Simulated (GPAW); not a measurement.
# MgO (Periclase): what the settings do to the optical spectrum, part 2 of 2

Aim: to see which settings the spectrum of MgO (Periclase) depends on, and what each costs. The cell comes from an older database entry, whose edges can differ from later determinations, mostly by under a per cent.

GPAW 26.7.0; DFT, PBE, plane-wave PAW (GPAW data sets), scalar-relativistic, RPA, optical limit.

So far, electronic dielectric constant ε∞, mean over x, y and z (by symmetry where fewer were run): step 4 (dielectric function, RPA) 3.02.

The database entry behind the starting cell differs from later determinations by our own check (about 0.1 % long), so it need not match the best structure at ambient conditions.

## 8. Scissors of 1 eV

df.py reads:

```python
from gpaw.response.df import DielectricFunction

df = DielectricFunction('full.gpw', frequencies={'type': 'nonlinear', 'domega0': 0.03, 'omega2': 8},
                        ecut=70,
                        eta=0.12,
                        nbands=22,
                        eshift=1,
                        txt='df.txt')
for direction in ['x']:
    df.get_dielectric_function(xc='RPA', direction=direction, filename=f'df_{direction}.csv')
```

The run is started by

```console
$ OMP_NUM_THREADS=1 python df.py
```

Numbers of over 12 decimals in the logs are rounded to 6 here.

The log of the run:

```text
Using integrator: PointIntegrator
NonLinearFrequencyDescriptor(from 0.000 to 119.164 eV, 555 points)
Nonperiodic BCs:  [False False False]
Using integrator: PointIntegrator
NonLinearFrequencyDescriptor(from 0.000 to 119.164 eV, 555 points)
Nonperiodic BCs:  [False False False]

Calculating chi0 body with:
    Ground state adapter containing:
    Number of spins: 1
    Number of kpoints: 4913
    Number of irreducible kpoints: 165
    Number of completely occupied states: 8
    Number of partially occupied states: 8

    Linear response parametrization:
    q_c: [0.0, 0.0, 0.0]
[...]
Calculating chi0 optical extensions with:
    Ground state adapter containing:
    Number of spins: 1
    Number of kpoints: 4913
    Number of irreducible kpoints: 165
    Number of completely occupied states: 8
    Number of partially occupied states: 8

    Linear response parametrization:
    Number of frequency points: 555
    Planewave cutoff: 70.0
    Number of bands: 22
    Number of planewaves: 27
    Broadening (eta): 0.12
Integrating chi0 head and wings.

Symmetries of q_c:
    Direct symmetries (Uq -> q): 48
    Indirect symmetries (TUq -> q): 0
In total 48 allowed symmetries.

165 groups of equivalent kpoints. 96.641563% reduction.

Integral kind: spectral function wings
```

Elapsed: 18 s, on 1 thread of Arm Neoverse N1, shared host; peak memory 0.22 GiB.

Numbers from this step:

- electronic dielectric constant ε∞, mean over x, y and z (by symmetry where fewer were run): 2.861
- main peak of Im epsilon, first axis: 12.16 eV

The runs together. Table of Im ε by photon energy; read off at these points:

| photon energy (eV) | base run | scissors of 1 eV |
| --- | --- | --- |
| 0.000 | 0 | 0 |
| 0.250 | 0.00119 | 8.5e-4 |
| 0.500 | 0.00239 | 0.00171 |
| 0.750 | 0.00362 | 0.00258 |
| 1.000 | 0.00490 | 0.00347 |
| 1.250 | 0.00624 | 0.00440 |
| 1.500 | 0.00767 | 0.00537 |
| 1.750 | 0.00922 | 0.00639 |
| 2.000 | 0.0109 | 0.00748 |
| 2.250 | 0.0128 | 0.00866 |
| 2.500 | 0.0149 | 0.00994 |
| 2.750 | 0.0174 | 0.0113 |
| 3.000 | 0.0204 | 0.0129 |
| 3.250 | 0.0240 | 0.0147 |
| 3.500 | 0.0285 | 0.0167 |
| 3.750 | 0.0347 | 0.0191 |
| 4.000 | 0.0438 | 0.0219 |
| 4.250 | 0.0593 | 0.0255 |
| 4.500 | 0.0971 | 0.0300 |
| 4.750 | 0.220 | 0.0361 |
| 5.000 | 0.552 | 0.0451 |
| 5.250 | 0.583 | 0.0606 |
| 5.500 | 0.784 | 0.0982 |
| 5.615 | 1.04 | 0.144 |
| 5.750 | 0.712 | 0.223 |
| 6.000 | 0.882 | 0.546 |
| 6.250 | 1.20 | 0.585 |
| 6.500 | 0.938 | 0.785 |
| 6.750 | 1.08 | 0.716 |
| 7.000 | 1.25 | 0.878 |
| 7.250 | 1.41 | 1.19 |
| 7.500 | 1.40 | 0.940 |
| 7.750 | 1.49 | 1.08 |
| 8.000 | 1.83 | 1.25 |
| 8.250 | 2.23 | 1.40 |
| 8.500 | 2.48 | 1.40 |
| 8.750 | 3.48 | 1.50 |
| 9.000 | 3.06 | 1.84 |
| 9.250 | 3.15 | 2.23 |
| 9.500 | 2.75 | 2.50 |
| 9.684 | 3.13 | 3.38 |
| 9.750 | 3.06 | 3.52 |
| 10.000 | 2.44 | 3.06 |
| 10.250 | 2.89 | 3.15 |
| 10.500 | 3.17 | 2.77 |
| 10.750 | 3.44 | 3.05 |
| 11.000 | 4.37 | 2.44 |
| 11.177 | 4.87 | 2.51 |
| 11.250 | 4.63 | 2.91 |
| 11.500 | 3.62 | 3.18 |
| 11.750 | 3.19 | 3.45 |
| 12.000 | 2.92 | 4.38 |
| 12.181 | 2.60 | 4.86 |
| 12.250 | 2.50 | 4.61 |
| 12.500 | 2.32 | 3.60 |
| 12.750 | 2.29 | 3.19 |
| 13.000 | 2.24 | 2.91 |
| 13.250 | 2.04 | 2.50 |
| 13.500 | 1.59 | 2.32 |
| 13.750 | 1.60 | 2.29 |

ε∞ goes from 3.02 to 2.86 and the main peak goes from 11.2 to 12.2 eV, at about the same cost with the bands' step included (this step alone took 18 s, against 18 s).

## 9. Scissors of 1.5 eV

df.py, as its differences from that of step 8:

```diff
@@ -6,3 +6,3 @@
                         nbands=22,
-                        eshift=1,
+                        eshift=1.5,
                         txt='df.txt')
```

The run is started by

```console
$ OMP_NUM_THREADS=1 python df.py
```

The log of the run:

```text
Using integrator: PointIntegrator
NonLinearFrequencyDescriptor(from 0.000 to 119.164 eV, 555 points)
Nonperiodic BCs:  [False False False]
Using integrator: PointIntegrator
NonLinearFrequencyDescriptor(from 0.000 to 119.164 eV, 555 points)
Nonperiodic BCs:  [False False False]

Calculating chi0 body with:
    Ground state adapter containing:
    Number of spins: 1
    Number of kpoints: 4913
    Number of irreducible kpoints: 165
    Number of completely occupied states: 8
    Number of partially occupied states: 8

    Linear response parametrization:
    q_c: [0.0, 0.0, 0.0]
[...]
Calculating chi0 optical extensions with:
    Ground state adapter containing:
    Number of spins: 1
    Number of kpoints: 4913
    Number of irreducible kpoints: 165
    Number of completely occupied states: 8
    Number of partially occupied states: 8

    Linear response parametrization:
    Number of frequency points: 555
    Planewave cutoff: 70.0
    Number of bands: 22
    Number of planewaves: 27
    Broadening (eta): 0.12
Integrating chi0 head and wings.

Symmetries of q_c:
    Direct symmetries (Uq -> q): 48
    Indirect symmetries (TUq -> q): 0
In total 48 allowed symmetries.

165 groups of equivalent kpoints. 96.641563% reduction.

Integral kind: spectral function wings
```

The job ended after 18 s (1 thread; peak memory 0.22 GiB).

Numbers from this step:

* electronic dielectric constant ε∞, mean over x, y and z (by symmetry where fewer were run): 2.790
* main peak of Im epsilon, first axis: 12.66 eV

The Im ε has structure finer than the step of the table below, so its rows give means over 0.5 eV, whole bins alone (the curve runs from 0 to 14.0 eV). Peaks (eV: height): base run 8.77: 3.49, 11.18: 4.87; scissors of 1.5 eV 10.24: 3.52, 12.67: 4.87.

The runs together. Im ε against photon energy; means over each step:

| photon energy (eV) | base run | scissors of 1.5 eV |
| --- | --- | --- |
| 0.5 | 0.00239 | 0.00147 |
| 1.0 | 0.00491 | 0.00299 |
| 1.5 | 0.00769 | 0.00460 |
| 2.0 | 0.0109 | 0.00637 |
| 2.5 | 0.0150 | 0.00838 |
| 3.0 | 0.0205 | 0.0107 |
| 3.5 | 0.0288 | 0.0137 |
| 4.0 | 0.0448 | 0.0174 |
| 4.5 | 0.114 | 0.0226 |
| 5.0 | 0.464 | 0.0308 |
| 5.5 | 0.793 | 0.0467 |
| 6.0 | 0.890 | 0.116 |
| 6.5 | 1.05 | 0.465 |
| 7.0 | 1.28 | 0.792 |
| 7.5 | 1.39 | 0.893 |
| 8.0 | 1.82 | 1.05 |
| 8.5 | 2.72 | 1.28 |
| 9.0 | 3.15 | 1.39 |
| 9.5 | 2.92 | 1.82 |
| 10.0 | 2.61 | 2.73 |
| 10.5 | 3.19 | 3.15 |
| 11.0 | 4.29 | 2.93 |
| 11.5 | 3.66 | 2.62 |
| 12.0 | 2.93 | 3.20 |
| 12.5 | 2.35 | 4.29 |
| 13.0 | 2.22 | 3.67 |
| 13.5 | 1.68 | 2.94 |

ε∞ goes from 3.02 to 2.79 and the main peak goes from 11.2 to 12.7 eV, at about the same cost with the bands' step included (this step alone took 18 s, against 18 s).

## 10. Runs side by side

Times include the step that made the bands; memory is that of the last step alone.

Times are for 1 thread of Arm Neoverse N1, shared host. The series side by side:

| no. | run | electronic dielectric constant ε∞, mean over x, y and z (by symmetry where fewer were run) | main peak of Im epsilon, first axis (eV) | time | memory (GiB) |
| --- | --- | --- | --- | --- | --- |
| 1 | dielectric function, RPA | 3.025 | 11.16 | 1.7 min | 0.22 |
| 2 | scissors of 0.25 eV | 2.981 | 11.41 | 1.7 min | 0.22 |
| 3 | scissors of 0.5 eV | 2.939 | 11.66 | 1.7 min | 0.22 |
| 4 | scissors of 0.75 eV | 2.899 | 11.91 | 1.7 min | 0.22 |
| 5 | scissors of 1 eV | 2.861 | 12.16 | 1.7 min | 0.22 |
| 6 | scissors of 1.5 eV | 2.790 | 12.66 | 1.7 min | 0.22 |

## 11. Results

| Quantity | Value |
| --- | --- |
| electronic dielectric constant ε∞, mean over x, y and z (by symmetry where fewer were run) (RPA) | 3.02 |
| main peak of Im epsilon, first axis | 11.2 eV |

What this shows: ε∞ moves most in “scissors of 1.5 eV” (-8 %), “scissors of 1 eV” (-5 %) and “scissors of 0.75 eV” (-4 %). On the mesh the gap is 4.72 eV and the least direct gap 4.72 eV. Across the runs of step 10 the electronic dielectric constant ε∞, mean over x, y and z (by symmetry where fewer were run) runs from 2.79 (scissors of 1.5 eV) to 3.02 (dielectric function, RPA). Excitons and phonon-assisted transitions are missing; PBE gaps are as a rule too small, which pulls the onset down and ε∞ up. The sum runs over mesh points, so small or evenly spaced maxima can still be ripples of the mesh. In this version of GPAW the matrix elements of the optical limit are incomplete, which can lower ε − 1 by up to a tenth where first-row anions or d states rule, and shift it by more in d metals.

[Machine, clock and banner lines and Python warnings are left out of the logs.]

[Logs are printed without paths, hosts, clocks, repeated set-up lines and the standing remarks that a program may print on its own settings, such as how far it seeks lower states.]

[Hosts, paths, dates, database ids (printed as entryN), source tags and the programs' standing remarks are cut or masked in the printed files.]
